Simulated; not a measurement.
**HfPbO3 (Pm-3m): a soft mode frozen in**

Which phase does HfPbO3 (Pm-3m) fall into along its unstable mode, and how much energy does it gain?

Method: DFT PBEsol, scalar-relativistic, plane waves, PAW; PAW set soft_1.

**1. Starting point**

Symmetry: Pm-3m, No. 221, cubic system. The conventional cell has a = 4.119 Å, b = 4.119 Å, c = 4.119 Å, α = 90.00°, β = 90.00°, γ = 90.00°. Nearest to Hf lie 6 O at 2.06 Å. Nearest to Pb lie 12 O at 2.91 Å. O has 2 Hf at 2.06 Å nearest. Farther neighbours and most contacts between anions are not listed.

**2. Linear response at the zone centre**

The cell comes from relaxations at this level that are not shown. The zone centre is the only wavevector solved here; it holds the modes that light can see, as far as symmetry allows. The response to a homogeneous field gives the Born charges and the dielectric tensor, and its change with displacement the Raman tensors.

Contents of input.yaml:

```yaml
crystal:
  lattice:
    - [4.1192472419, 0.0, 0.0]
    - [0.0, 4.1192472419, 0.0]
    - [0.0, 0.0, 4.1192472419]
  atoms:
    - { symbol: Hf, position: [0.5, 0.5, 0.5] }
    - { symbol: Pb, position: [0.0, 0.0, 0.0] }
    - { symbol: O, position: [0.0, 0.5, 0.5] }
    - { symbol: O, position: [0.5, 0.0, 0.5] }
    - { symbol: O, position: [0.5, 0.5, 0.0] }
kpoints:
  mp_grid: { grid: [12, 12, 12] }
hamiltonian:
  xc: pbesol
  pseudopotentials: { kind: paw, paw: { folder: soft_1 }, xc_functional: pbe }
scf:
  occupations: { method: fixed }
output:
  eigenvalues: true
phonons:
  method: dfpt
  dielectric: true
  rigid_motions: translations
  raman: true
```

Started as:

```console
$ dft run input.yaml --threads 4 --pin off --max-ram 10240MiB --backend cpu --events-out ev --progress --plain --runs-dir out
```

Numbers of over 12 decimals in the logs are rounded to 6 here.

Output:

```text
Engine: dft, aarch64-unknown-linux-gnu
Pseudopotentials: kind: paw
Pseudopotential: Hf, paw, valence charge 26, recommended cutoff 420 eV (normal), soft_1/Hf.paw
Pseudopotential: Pb, paw, valence charge 14, recommended cutoff 420 eV (normal), soft_1/Pb.paw
Pseudopotential: O, paw, valence charge 6, recommended cutoff 420 eV (normal), soft_1/O.paw
Functional definition: PBEsol
  exchange = pbesol_x
  correlation = pbesol_c
Crystal: 5 atoms, lattice volume = 69.896 Å³
Basis set: ecut = 420 eV, 1357 PW (Γ), exchange–correlation on 60×60×60 points (8 copies of the dense FFT grid, shifted against one another)
Bands: 35, of which v1, the nominal top of the filled ones, is band 29 counted from 1 (28 counted from 0)
Symmetry: 48 space group operations
k-points: 518 of 1728 (irreducible under 2 space group operations, time reversal used)
Non-local potential: Hf, projectors of the file, l = 0: 3, l = 1: 2, l = 2: 2, l = 3: 3
Non-local potential: Pb, projectors of the file, l = 0: 2, l = 1: 2, l = 2: 2, l = 3: 1
Non-local potential: O, projectors of the file, l = 0: 2, l = 1: 2, l = 2: 1
PAW form: soft (Blöchl's): semilocal exchange-correlation on the pseudo side does not see the compensation charge
PAW frozen core: Hf, regenerated for the run's functional, and the local potential with it (the file was generated under x = pbe(κ = 0.804, μ = 0.219515), c = pbe(β = 0.066725))
PAW frozen core: Pb, regenerated for the run's functional, and the local potential with it (the file was generated under x = pbe(κ = 0.804, μ = 0.219515), c = pbe(β = 0.066725))
PAW frozen core: O, regenerated for the run's functional, and the local potential with it (the file was generated under x = pbe(κ = 0.804, μ = 0.219515), c = pbe(β = 0.066725))
PAW one-centre angular grid: Hf, 590 points (default); XC on 64 Gauss nodes
PAW one-centre angular grid: Pb, 590 points (default); XC on 64 Gauss nodes
PAW one-centre angular grid: O, 110 points (default); XC on 64 Gauss nodes
Initial density: superposition of atomic densities (chi_scale 0.1, normalization cell, long waves kept (reshape's long-wave potential 0.01 eV rms))
Initial wavefunctions: pseudopotential atomic-orbital guess
Functional: x = pbesol(κ = 0.804, μ = 0.123457), c = pbesol(β = 0.046)
SCF iter   1: F=—  HF=-29047.035969 eV  |F-HF|=—  |Δ(HF+E_count)|=         —  Δρ=9.24e-2  dr2=9.34e0  ethr=3.10e-3  ⟨swp⟩=4.3  Hψ=57342  notcnv=0  defer=1508
preconditioner: auto → Resta (q_TF=auto, 2.645 Å⁻¹)  ε∞=5.2  [insulator: Δε(μ)=1.546 eV  Ē_g=15.396 eV  n_scr=26 (ndim 8)  ℏωp=31.4 eV  f_vac=0.000  ε∞_Penn≈5.2]
SCF iter   2: F=—  HF=-29044.560342 eV  |F-HF|=—  |Δ(HF+E_count)|=    2.48e0  Δρ=4.23e-2  dr2=2.41e0  ethr=3.10e-3  ⟨swp⟩=3.0  Hψ=40526  notcnv=0  defer=1749
SCF iter   3: F=—  HF=-29043.760578 eV  |F-HF|=—  |Δ(HF+E_count)|=   8.00e-1  Δρ=3.10e-2  dr2=6.72e-1  ethr=3.10e-3  ⟨swp⟩=2.9  Hψ=40285  notcnv=0  defer=1781
SCF iter   4: F=—  HF=-29043.469997 eV  |F-HF|=—  |Δ(HF+E_count)|=   2.91e-1  Δρ=9.32e-3  dr2=4.95e-2  ethr=1.16e-3  ⟨swp⟩=2.4  Hψ=39220  notcnv=0  defer=1951
SCF iter   5: F=—  HF=-29043.475387 eV  |F-HF|=—  |Δ(HF+E_count)|=   5.39e-3  Δρ=5.47e-3  dr2=1.84e-2  ethr=8.53e-5  ⟨swp⟩=3.2  Hψ=34610  notcnv=0  defer=2032
SCF iter   6: F=—  HF=-29043.471007 eV  |F-HF|=—  |Δ(HF+E_count)|=   4.38e-3  Δρ=1.04e-3  dr2=1.04e-3  ethr=3.18e-5  ⟨swp⟩=2.2  Hψ=28865  notcnv=0  defer=2036
SCF iter   7: F=—  HF=-29043.470954 eV  |F-HF|=—  |Δ(HF+E_count)|=   5.29e-5  Δρ=4.71e-4  dr2=1.44e-4  ethr=1.79e-6  ⟨swp⟩=2.1  Hψ=33380  notcnv=0  defer=2049
SCF iter   8: F=—  HF=-29043.471042 eV  |F-HF|=—  |Δ(HF+E_count)|=   8.85e-5  Δρ=7.87e-5  dr2=4.22e-6  ethr=2.48e-7  ⟨swp⟩=2.0  Hψ=31872  notcnv=0  defer=1805
SCF iter   9: F=—  HF=-29043.471052 eV  |F-HF|=—  |Δ(HF+E_count)|=   9.17e-6  Δρ=1.90e-5  dr2=2.32e-7  ethr=7.28e-9  ⟨swp⟩=2.0  Hψ=32313  notcnv=0  defer=865
SCF iter  10: F=—  HF=-29043.471052 eV  |F-HF|=—  |Δ(HF+E_count)|=   3.67e-9  Δρ=2.55e-6  dr2=4.77e-9  ethr=4.01e-10  ⟨swp⟩=2.2  Hψ=29566  notcnv=0  defer=864
SCF iter  11: F=—  HF=-29043.471052 eV  |F-HF|=—  |Δ(HF+E_count)|=   1.80e-9  Δρ=1.04e-6  dr2=9.35e-10  ethr=8.23e-12  ⟨swp⟩=2.1  Hψ=28966  notcnv=0  defer=864
SCF iter  12: F=-29043.471052 eV  HF=-29043.471052 eV  |F-HF|=7.28e-12  |Δ(HF+E_count)|=  1.35e-10  Δρ=1.43e-7  dr2=1.44e-11  ethr=1.00e-12  ⟨swp⟩=12.1  Hψ=126291  notcnv=0
SCF 1 converged in 12 iterations: F = -29043.471052 eV  dr2 = 1.44e-11
  greatest PAW one-centre occupation: 0.999 electrons in one spin orbital (limit 2), on the Hf atom at site 0 (counted from 0), in its partial waves of l = 0
DFPT response loops at Γ: preconditioner auto → none (the input reference at scf.mixing.eps_inf says where Resta's filter doesn't serve); β = 0.50; Broyden in place of MSR1
── the response to a field inside a basis, on 12×12×12 k-points: an SCF that follows is theirs, and a resumed run solves both again ──
Bands: 30, of which v1, the nominal top of the filled ones, is band 29 counted from 1 (28 counted from 0)
k-points: 56
Initial density: handed on by an earlier stage of this run
Initial wavefunctions: pseudopotential atomic-orbital guess (no wavefunctions were taken with the density)
Eigensolver: Dense (56 Hₖ)
SCF iter   1: F=—  HF=-29043.450282 eV  |F-HF|=—  |Δ(HF+E_count)|=         —  Δρ=3.26e-4  dr2=1.25e-5  ethr=1.00e-1
preconditioner: auto → Resta (q_TF=auto, 2.645 Å⁻¹)  ε∞=6.2  [insulator: Δε(μ)=2.535 eV  Ē_g=14.636 eV  n_scr=26 (ndim 8)  ℏωp=33.2 eV  f_vac=0.004  ε∞_Penn≈6.2]
SCF iter   2: F=—  HF=-29043.450279 eV  |F-HF|=—  |Δ(HF+E_count)|=   3.44e-6  Δρ=1.67e-4  dr2=7.82e-6  ethr=2.15e-8
SCF iter   3: F=—  HF=-29043.450279 eV  |F-HF|=—  |Δ(HF+E_count)|=   1.58e-7  Δρ=8.62e-5  dr2=1.14e-6  ethr=1.35e-8
SCF iter   4: F=—  HF=-29043.450279 eV  |F-HF|=—  |Δ(HF+E_count)|=   1.40e-7  Δρ=5.10e-6  dr2=7.59e-9  ethr=1.96e-9
SCF iter   5: F=—  HF=-29043.450279 eV  |F-HF|=—  |Δ(HF+E_count)|=   1.49e-8  Δρ=2.91e-6  dr2=4.11e-9  ethr=1.31e-11
SCF iter   6: F=—  HF=-29043.450279 eV  |F-HF|=—  |Δ(HF+E_count)|=   4.40e-9  Δρ=8.19e-7  dr2=1.94e-10  ethr=7.09e-12
SCF iter   7: F=-29043.450279 eV  HF=-29043.450279 eV  |F-HF|=0.00e0  |Δ(HF+E_count)|=  1.46e-10  Δρ=1.38e-7  dr2=1.18e-11  ethr=1.00e-12
SCF 1 converged in 7 iterations: F = -29043.450279 eV  dr2 = 1.18e-11
DFPT response loops at Γ: mixed as the last ones told, above
DFPT response loops at Γ: mixed as the last ones told, above
SCF converged after 12 iterations
Free energy (F): -29043.471052 eV
Harris-Foulkes:  -29043.471052 eV  (|F-HF|=7.28e-12)
Internal energy: -29043.471052 eV  (E = F + TS)
E sigma→0 (E₀):  -29043.471052 eV
Fermi energy:    10.999067 eV
--- Per-component energies (eV) ---
  E_band       = -87.800536
  E_kinetic    = 1200.219404
  E_local      = -9383.699002  (includes V_loc(G=0)·N_el)
  E_nonlocal   = 537.156812
  E_hartree    = 4343.659631
  E_xc         = -681.925250
  E_vxc        = -665.892148  (∫ρ·V_xc dr)
  E_paw        = -18289.889735  (= ΣΔE_a)
  E_vpaw       = -462.907027  (= ΣTr[D̂ρ^β])
  E_aug_tail   = 0.002334  (compensation charges beyond the density's cutoff)
  E_ewald      = -6770.414334
  E_core_change = 1.419090  (= ΣΔE_core)
  E_smearing   = -0.000000  (= −TS)
  E_closure    = -0.000000  (closes the sum)
  Σ components = -29043.471052   (vs F -29043.471052, Δ=0.00e0)
--- Band table (eV; the first three rows and the last of 518) ---
  k-point 0: bands = [... 25 lower, 9.9845, 10.6338, 10.6338, 10.6338, 15.2000, 15.2000, 15.2000, 17.6031, ... 2 higher]
  k-point 1: bands = [... 25 lower, 9.9672, 10.4328, 10.6121, 10.6121, 15.2036, 15.3471, 15.3471, 17.1515, ... 2 higher]
  k-point 2: bands = [... 25 lower, 9.9202, 10.0529, 10.5781, 10.5781, 15.2134, 15.7159, 15.7159, 16.2495, ... 2 higher]
  k-point 517: bands = [... 25 lower, 7.0520, 10.9461, 10.9461, 10.9461, 16.8350, 16.8350, 16.8350, 19.1371, ... 2 higher]
--- Phonons (Γ-DFPT): 4 representative perturbations + reference, on 518 of 1728 k-points (Σ response iterations 16) ---
  k mesh reduced under 2 symmetry operations, with k and −k counted as one. Each operation leaves every solved perturbation unchanged. A smaller set is not considered because the run solves the response to a homogeneous field
  ASR residual: 7.000e-5 → 0.000e0 eV/Å²; symmetrization residual: 1.206e-5 eV/Å²
  ASR residual per site (eV/Å²): 2.75e-5 3.52e-5 7.00e-5 7.00e-5 7.00e-5
  Γ frequencies (cm⁻¹): -119.12 -119.12 -119.12 0.00 0.00 0.00 108.70 108.70 108.70 140.84 140.84 140.84 568.90 568.90 568.90
  ε∞ (high-frequency dielectric tensor):
        6.762493     0.000000     0.000000
        0.000000     6.762493     0.000000
        0.000000     0.000000     6.762493
  softest optical mode at Γ: -119.12 cm⁻¹; the repairs (sum rule, projections) moved no ω² at Γ by more than (2.07 cm⁻¹)²
  Born effective charges Z* (e; rows j = field, columns β = displacement):
    site 0:
         5.71244    0.00000   -0.00000
         0.00000    5.71244    0.00000
         0.00000    0.00000    5.71244
    site 1:
         3.92839    0.00000   -0.00000
        -0.00000    3.92839    0.00000
        -0.00000    0.00000    3.92839
    site 2:
        -4.65857   -0.00000   -0.00000
        -0.00000   -2.49113    0.00000
         0.00000    0.00000   -2.49113
    site 3:
        -2.49113    0.00000    0.00000
         0.00000   -4.65857    0.00000
         0.00000    0.00000   -2.49113
    site 4:
        -2.49113    0.00000   -0.00000
         0.00000   -2.49113   -0.00000
         0.00000   -0.00000   -4.65857
  Z* charge neutrality: 1.015e-3 e pre-enforcement
  solved inside a basis spanned on kpoints, on 12×12×12 k-points transformed towards the longest dipole: ε∞ is read to err by 1.9e-2, Z* by 2.8e-2 e (field_mesh: kpoints solves on kpoints); Z* is corrected for what the basis lacks
  Raman tensors (in the event stream and the table raman_tensors.tsv): an entry may err by 4.8e-3 Å², one of the second-order susceptibility by 7.1e-19 pm/V (basis, points and sum rule); their sum over the sites missed zero by 1.573e-20 Å² ahead of its enforcement
  optical modes at Γ without the LO–TO term, one row a degenerate level:
      ω (cm⁻¹)  modes    IR ((D/Å)²/amu)  static Raman (Å⁴/amu)  depolarisation
       -119.12      3            68.4890                 0.0000               —
        108.70      3             0.0000                 0.0000               —
        140.84      3            35.8419                 0.0000               —
        568.90      3            61.0551                 0.0000               —
  optical modes at Γ + LO–TO along q̂ = [1.0000, 0.0000, 0.0000]:
      ω (cm⁻¹)  modes    IR ((D/Å)²/amu)  static Raman (Å⁴/amu)  depolarisation
       -119.12      2            45.6594                 0.0000               —
         76.45      1             0.4158                 0.0000               —
        108.70      3             0.0000                 0.0000               —
        140.84      2            23.8946                 0.0000               —
        331.42      1            14.4284                 0.0000               —
        568.90      2            40.7034                 0.0000               —
        679.98      1            40.2845                 0.0000               —
  optical modes at Γ + LO–TO along q̂ = [0.0000, 1.0000, 0.0000]:
      ω (cm⁻¹)  modes    IR ((D/Å)²/amu)  static Raman (Å⁴/amu)  depolarisation
       -119.12      2            45.6594                 0.0000               —
         76.45      1             0.4158                 0.0000               —
        108.70      3             0.0000                 0.0000               —
        140.84      2            23.8946                 0.0000               —
        331.42      1            14.4284                 0.0000               —
        568.90      2            40.7034                 0.0000               —
        679.98      1            40.2845                 0.0000               —
  optical modes at Γ + LO–TO along q̂ = [0.0000, 0.0000, 1.0000]:
      ω (cm⁻¹)  modes    IR ((D/Å)²/amu)  static Raman (Å⁴/amu)  depolarisation
       -119.12      2            45.6594                 0.0000               —
         76.45      1             0.4158                 0.0000               —
        108.70      3             0.0000                 0.0000               —
        140.84      2            23.8946                 0.0000               —
        331.42      1            14.4284                 0.0000               —
        568.90      2            40.7034                 0.0000               —
        679.98      1            40.2845                 0.0000               —
```

Elapsed: 9.5 min, on 4 threads of Arm Neoverse V1, shared host; peak memory 4.8 GiB.

Numbers from this step:

```yaml
gap_on_the_k_mesh: 2.380 eV
volume_per_atom: 13.98 Å³
sum_rule_residual_before_enforcement: 7.00e-5 eV/Å²
miss_of_the_charge_sum_rule: 0.001015 e
estimated_error_of_the_dielectric_tensor: 0.01888
estimated_error_of_the_born_charges: 0.02753 e
point_group: m-3m
highest_optical_mode_at_the_zone_centre_no_lo_to_term: 568.9 cm⁻¹
lowest_optical_zone_centre_mode: -119.1 cm⁻¹
mean_high_frequency_dielectric_constant: 6.763
largest_born_charge_third_of_the_trace: 5.712 e
top_of_the_zone_centre_spectrum_with_the_field: 680.0 cm⁻¹
```

Without the LO-TO term. Patterns of degenerate modes are one choice out of their space. Modes at Γ, with each element's share of the kinetic energy (negative means imaginary):

| mode | frequency (cm⁻¹) | symmetry | Hf % | Pb % | O % |
| --- | --- | --- | --- | --- | --- |
| 1 | -119.1 | T1u | 5 | 33 | 62 |
| 2 | -119.1 | T1u | 5 | 33 | 62 |
| 3 | -119.1 | T1u | 5 | 33 | 62 |
| 4 | 0.0 | acoustic | 41 | 48 | 11 |
| 5 | 0.0 | acoustic | 41 | 48 | 11 |
| 6 | 0.0 | acoustic | 41 | 48 | 11 |
| 7 | 108.7 | T2u | 0 | 0 | 100 |
| 8 | 108.7 | T2u | 0 | 0 | 100 |
| 9 | 108.7 | T2u | 0 | 0 | 100 |
| 10 | 140.8 | T1u | 51 | 19 | 30 |
| 11 | 140.8 | T1u | 51 | 19 | 29 |
| 12 | 140.8 | T1u | 51 | 19 | 29 |
| 13 | 568.9 | T1u | 2 | 0 | 98 |
| 14 | 568.9 | T1u | 2 | 0 | 98 |
| 15 | 568.9 | T1u | 2 | 0 | 98 |

Displacements in mode 3 (-119.1 cm⁻¹), the largest set to 1:
```
Hf1  0.02 -0.06 -0.13
Pb2 -0.05  0.13  0.30
O3   0.07 -0.44 -1.00
O4   0.15 -0.20 -1.00
O5   0.15 -0.44 -0.45
```

Displacements in mode 15 (568.9 cm⁻¹), the largest set to 1:
```
Hf1  0.00 -0.01 -0.05
Pb2  0.00  0.00 -0.01
O3   0.00 -0.02 -0.20
O4   0.00  0.11 -0.20
O5   0.00 -0.02  1.00
```

Before it was imposed, the acoustic sum rule was missed by 7.0e-5 eV/Å² and the charge sum rule by 0.0010 e. Small misses are needed for a sound result but don't prove that mesh and cutoff are converged. The lowest optical mode is imaginary, 119.1i cm⁻¹, so the energy falls along it.

**3. The mode frozen in, largest atomic shift 0 Å**

The mode followed lies at Γ with frequency 119.1i cm⁻¹ and is 3-fold degenerate, the softest among the wavevectors solved. At small amplitude the distorted cell has space group no. 160 by a symmetry search on the positions. The undistorted cell that holds it gives the zero of energy on the same k mesh.

input.yaml, as its differences from that of step 2:

```diff
@@ -17,9 +17,6 @@
 scf:
-  occupations: { method: fixed }
+  occupations: { method: gaussian, width: 0.02 }
 output:
+  forces: true
+  stress: true
   eigenvalues: true
-phonons:
-  method: dfpt
-  dielectric: true
-  rigid_motions: translations
-  raman: true
```

Output:

```text
[...]
Crystal: 5 atoms, lattice volume = 69.896 Å³
Basis set: ecut = 420 eV, 1357 PW (Γ), exchange–correlation on 60×60×60 points (8 copies of the dense FFT grid, shifted against one another)
Bands: 35, of which v1, the nominal top of the filled ones, is band 29 counted from 1 (28 counted from 0)
Symmetry: 48 space group operations
[...]
k-points: 84 of 1728
[...]
--- Band table (eV; the first three rows and the last of 84) ---
  k-point 0: bands = [... 25 lower, 9.9845, 10.6338, 10.6338, 10.6338, 15.2000, 15.2000, 15.2000, 17.6031]
  k-point 1: bands = [... 25 lower, 9.9672, 10.4328, 10.6121, 10.6121, 15.2036, 15.3470, 15.3470, 17.1515]
  k-point 2: bands = [... 25 lower, 9.9202, 10.0529, 10.5781, 10.5781, 15.2133, 15.7159, 15.7159, 16.2495]
  k-point 83: bands = [... 25 lower, 7.0520, 10.9461, 10.9461, 10.9461, 16.8350, 16.8350, 16.8350, 19.1371]
[key lines of the parts left out:]
SCF converged after 10 iterations
Free energy (F): -29043.471052 eV
Fermi energy:    12.189266 eV
P = ⅓ Tr σ = -0.0029 GPa (-0.029 kbar)
```

The job ended after 4.2 s (4 threads; peak memory 0.48 GiB; 16 s of CPU time).

This step gave:

| Property | Result |
| --- | --- |
| pressure | -0.002879 GPa |
| energy from the undistorted cell | 0 meV/atom |

At this level the gap is 2.38 eV on the k-mesh of the self-consistent run, which can miss the band edges.

**4. The mode frozen in, largest atomic shift 0.32 Å**

The atoms are moved along the unstable eigenvector, the largest shift by 0.32 Å, with the cell fixed.

input.yaml, the sections that differ from step 3:

```yaml
crystal:
  lattice:
    - [4.1192472419, 0.0, 0.0]
    - [0.0, 4.1192472419, 0.0]
    - [0.0, 0.0, 4.1192472419]
  atoms:
    - { symbol: Hf, position: [0.4931818377, 0.5068181623, 0.5068181623] }
    - { symbol: Pb, position: [0.015774081, -0.015774081, -0.015774081] }
    - { symbol: O, position: [-0.0235157011, 0.5523537517, 0.5523537517] }
    - { symbol: O, position: [0.4476462483, 0.0235157011, 0.5523537517] }
    - { symbol: O, position: [0.4476462483, 0.5523537517, 0.0235157011] }
# kpoints, hamiltonian, scf, output: as in step 3
```

Output:

```text
[...]
Crystal: 5 atoms, lattice volume = 69.896 Å³
Basis set: ecut = 420 eV, 1357 PW (Γ), exchange–correlation on 60×60×60 points (8 copies of the dense FFT grid, shifted against one another)
Bands: 35, of which v1, the nominal top of the filled ones, is band 29 counted from 1 (28 counted from 0)
Symmetry: 6 space group operations
[...]
k-points: 189 of 1728 (time reversal used)
[...]
k-point 0: bands = [... 25 lower, 9.9230, 9.9680, 10.3520, 10.3520, 15.5117, 15.5117, 16.0457, 17.3066, ... 1 higher]
  k-point 1: bands = [... 25 lower, 9.9110, 9.9176, 10.3172, 10.3588, 15.5146, 15.6288, 16.0449, 17.0292, ... 1 higher]
  k-point 2: bands = [... 25 lower, 9.8041, 9.8583, 10.2245, 10.3737, 15.5519, 15.9235, 16.0998, 16.3312, ... 1 higher]
  k-point 188: bands = [... 25 lower, 7.2708, 10.7751, 10.7751, 10.9276, 17.1445, 17.1445, 17.4830, 18.2349, ... 1 higher]
[key lines of the parts left out:]
SCF converged after 10 iterations
Free energy (F): -29043.590562 eV
Fermi energy:    12.371592 eV
P = ⅓ Tr σ = 0.4537 GPa (4.537 kbar)
```

It took 16 s on 4 threads; peak memory 0.61 GiB; 62 s of CPU time.

Numbers from this step:

```
pressure                         : 0.4537 GPa
gap on the k-mesh                : 2.715 eV
energy from the undistorted cell : -23.90 meV/atom
```

The energy, extrapolated to zero smearing, is -23.90 meV/atom against the undistorted cell.

The run ends at a pressure of 0.45 GPa, with forces up to 0.69 eV/Å.

**5. Energy along the mode, all amplitudes (two of the runs are shown above)**

An imaginary frequency means negative curvature, so the energy should fall and then rise again as anharmonic terms take over.

Numbers from this step:

| Quantity | Value |
| --- | --- |
| depth at the lowest point sampled | 23.90 meV/atom |
| largest atomic shift at that point | 0.32 Å |

Table of energy from the parent by largest atomic shift:

| largest atomic shift (Å) | energy from the parent (meV/atom) |
| --- | --- |
| 0.000 | 0 |
| 0.040 | -0.645 |
| 0.080 | -2.52 |
| 0.140 | -7.29 |
| 0.220 | -15.6 |
| 0.320 | -23.9 |
| 0.450 | -13.7 |
| 0.600 | 75.0 |

Displacement at unit largest shift by atom:

| atom | x (Å) | y (Å) | z (Å) | size |
| --- | --- | --- | --- | --- |
| Hf1 | -0.09 | 0.09 | 0.09 | 0.15 |
| Pb2 | 0.20 | -0.20 | -0.20 | 0.35 |
| O3 | -0.30 | 0.67 | 0.67 | 1.00 |
| O4 | -0.67 | 0.30 | 0.67 | 1.00 |
| O5 | -0.67 | 0.67 | 0.30 | 1.00 |

The lowest of the steps tried is at 0.32 Å, 23.9 meV/atom below the parent; the bottom of the well need not coincide with a step.

(Continued in part 2 of 3.)

[Logs are printed without paths, hosts, clocks, repeated set-up lines and the standing remarks that a program may print on its own settings, such as how far it seeks lower states.]

[Hosts, paths, dates, database ids (printed as entryN), source tags and the programs' standing remarks are cut or masked in the printed files.]
